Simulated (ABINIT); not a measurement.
Planning a run of ABINIT 10.8.3 on AlN (P6_3/mmc). The input:

```
acell 3*1.0 Angstrom
rprim 
  3.312115741816 -0.000000000004 0.000000000000
  -1.656057870905 2.868376372688 0.000000000000
  0.000000000000 0.000000000000 4.187563000000
ntypat 2
znucl 13 7
natom 4
typat 1 1 2 2
xred 
  0.333333333333 0.666666666667 0.750000000000
  0.666666666667 0.333333333333 0.250000000000
  0.333333333333 0.666666666667 0.250000000000
  0.666666666667 0.333333333333 0.750000000000
pp_dirpath "pseudos"
pseudos "Al.upf, N.upf"
ecut 36
iscf -2
irdden 1
kptopt 0
nkpt 75
kpt 
  0.00000000 0.00000000 0.00000000
  0.06250000 0.00000000 0.00000000
  0.12500000 0.00000000 0.00000000
  0.18750000 0.00000000 0.00000000
  0.25000000 0.00000000 0.00000000
  0.31250000 0.00000000 0.00000000
  0.37500000 0.00000000 0.00000000
  0.43750000 0.00000000 0.00000000
  0.50000000 0.00000000 0.00000000
  0.47916667 0.04166667 0.00000000
  0.45833333 0.08333333 0.00000000
  0.43750000 0.12500000 0.00000000
  0.41666666 0.16666666 0.00000000
  0.39583333 0.20833333 0.00000000
  0.37500000 0.25000000 0.00000000
  0.35416666 0.29166666 0.00000000
  0.33333333 0.33333333 0.00000000
  0.29166666 0.29166666 0.00000000
  0.25000000 0.25000000 0.00000000
  0.20833333 0.20833333 0.00000000
  0.16666666 0.16666666 0.00000000
  0.12500000 0.12500000 0.00000000
  0.08333333 0.08333333 0.00000000
  0.04166667 0.04166667 0.00000000
  0.00000000 0.00000000 0.00000000
  0.00000000 0.00000000 0.06250000
  0.00000000 0.00000000 0.12500000
  0.00000000 0.00000000 0.18750000
  0.00000000 0.00000000 0.25000000
  0.00000000 0.00000000 0.31250000
  0.00000000 0.00000000 0.37500000
  0.00000000 0.00000000 0.43750000
  0.00000000 0.00000000 0.50000000
  0.06250000 0.00000000 0.50000000
  0.12500000 0.00000000 0.50000000
  0.18750000 0.00000000 0.50000000
  0.25000000 0.00000000 0.50000000
  0.31250000 0.00000000 0.50000000
  0.37500000 0.00000000 0.50000000
  0.43750000 0.00000000 0.50000000
  0.50000000 0.00000000 0.50000000
  0.47916667 0.04166667 0.50000000
  0.45833333 0.08333333 0.50000000
  0.43750000 0.12500000 0.50000000
  0.41666666 0.16666666 0.50000000
  0.39583333 0.20833333 0.50000000
  0.37500000 0.25000000 0.50000000
  0.35416666 0.29166666 0.50000000
  0.33333333 0.33333333 0.50000000
  0.29166666 0.29166666 0.50000000
  0.25000000 0.25000000 0.50000000
  0.20833333 0.20833333 0.50000000
  0.16666666 0.16666666 0.50000000
  0.12500000 0.12500000 0.50000000
  0.08333333 0.08333333 0.50000000
  0.04166667 0.04166667 0.50000000
  0.00000000 0.00000000 0.50000000
  0.50000000 0.00000000 0.50000000
  0.50000000 0.00000000 0.43750000
  0.50000000 0.00000000 0.37500000
  0.50000000 0.00000000 0.31250000
  0.50000000 0.00000000 0.25000000
  0.50000000 0.00000000 0.18750000
  0.50000000 0.00000000 0.12500000
  0.50000000 0.00000000 0.06250000
  0.50000000 0.00000000 0.00000000
  0.33333333 0.33333333 0.50000000
  0.33333333 0.33333333 0.43750000
  0.33333333 0.33333333 0.37500000
  0.33333333 0.33333333 0.31250000
  0.33333333 0.33333333 0.25000000
  0.33333333 0.33333333 0.18750000
  0.33333333 0.33333333 0.12500000
  0.33333333 0.33333333 0.06250000
  0.33333333 0.33333333 0.00000000
istwfk *1
nband 15
nbdbuf 2
tolwfr 1e-08
nstep 40
prtwf 0
prtvol 0
indata_prefix "in"
outdata_prefix "out"
tmpdata_prefix "tmp"
```

```sh
OMP_NUM_THREADS=1 mpirun -n 4 abinit run.abi > log
```

Estimate wall time and host memory on 4 MPI ranks of Arm Neoverse V1, shared host.

It took 16 s; on shared hardware allow 7.8 s to 31 s. Peak host memory was 0.29 GiB.

[Paths, hosts, dates, memory and timing lines, banners, echoed tables and standing remarks are left out of the program output.]

[Logs are printed without paths, hosts, clocks, repeated set-up lines and the standing remarks that a program may print on its own settings, such as how far it seeks lower states.]

[Runs of the session that timed out or met a known fault of the program may be left out.]

[Hosts, paths, dates, database ids (printed as entryN), source tags and the programs' standing remarks are cut or masked in the printed files.]

[G0W0 gaps are taken among the corrected bands and points alone; a level outside them can change the order at an edge.]

[Where the unnamed code stands beside ABINIT at settings called matched, ABINIT's density can come from a denser mesh and the files from another edition; pairs whose starting gaps differed by over 0.03 eV were left out, so agreement reads better than it is.]
